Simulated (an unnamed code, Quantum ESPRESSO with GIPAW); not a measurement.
# From a field gradient to a quadrupolar line: 17O in TiO2 (Rutile)

A plane-wave PAW calculation (PBEsol, the unnamed code) gives this electric field gradient, in 10²¹ V/m² and Cartesian axes, at one O site of TiO2 (Rutile) (atom 3; bound to Ti3; site symmetry m2m):

```
      0.0550       -2.2870        0.0000
     -2.2870        0.0550        0.0000
      0.0000        0.0000       -0.1100
```

17O has spin 5/2, Q = -0.02558 barn and |γ|/2π = 5.7742 MHz/T. The cell is the P4_2/mnm form of a database entry, static and at 0 K. 

**Task.** Find C_Q, η_Q and ν_Q, and the shift and width of the central transition under fast MAS at 16.4 T and 18.8 T.

1. The tensor is symmetric and traceless. Its eigenvalues, ordered by size, are V_xx = -0.1100, V_yy = -2.2320 and V_zz = 2.3420.

2. η_Q = (V_xx − V_yy)/V_zz = 0.906.

3. C_Q = eQV_zz/h. One unit of 10²¹ V/m² with one barn gives 24.18 MHz, so C_Q = 24.18 × −0.02558 × 2.3420 = -1.449 MHz. A spectrum shows its size, not its sign.

4. ν_Q = 3C_Q/[2I(2I−1)] = 0.217 MHz in size, and P_Q = |C_Q|√(1 + η²/3) = 1.635 MHz.

5. The resonances lie at ν0 = 94.70 and 108.56 MHz, so ν_Q/ν0 is 0.002 at most and second order holds. The centre of gravity moves by δ_Q = −(3/40)(P_Q/ν0)² F × 10⁶ ppm, with F = [I(I+1) − 3/4]/[I²(2I−1)²] = 0.08: -1.79 ppm at 16.4 T and -1.36 ppm at 18.8 T.

6. Summing the second-order term over orientations gives a full width of 3.98 ppm (0.38 kHz) and 3.03 ppm (0.33 kHz). In ppm both fall as 1/B²: (16.4/18.8)² = 0.761. The spinning rate must pass the static width for this shape to show cleanly.

Run time: 2.1 s on 4 threads of Arm Neoverse V1, shared host (unnamed code, SCF and fields at the nuclei, PBEsol, TiO2, 6 atoms, k-mesh 6×6×9, cutoff 420 eV).

[Banner, clock, file and message-heading lines were taken out of the pw.x and gipaw.x logs.]

[Logs are printed without paths, hosts, clocks, repeated set-up lines and the standing remarks that a program may print on its own settings, such as how far it seeks lower states.]

[Hosts, paths, dates, database ids (printed as entryN), source tags and the programs' standing remarks are cut or masked in the printed files.]

[This study's Quantum ESPRESSO runs used a patched development version (8.0dev).]
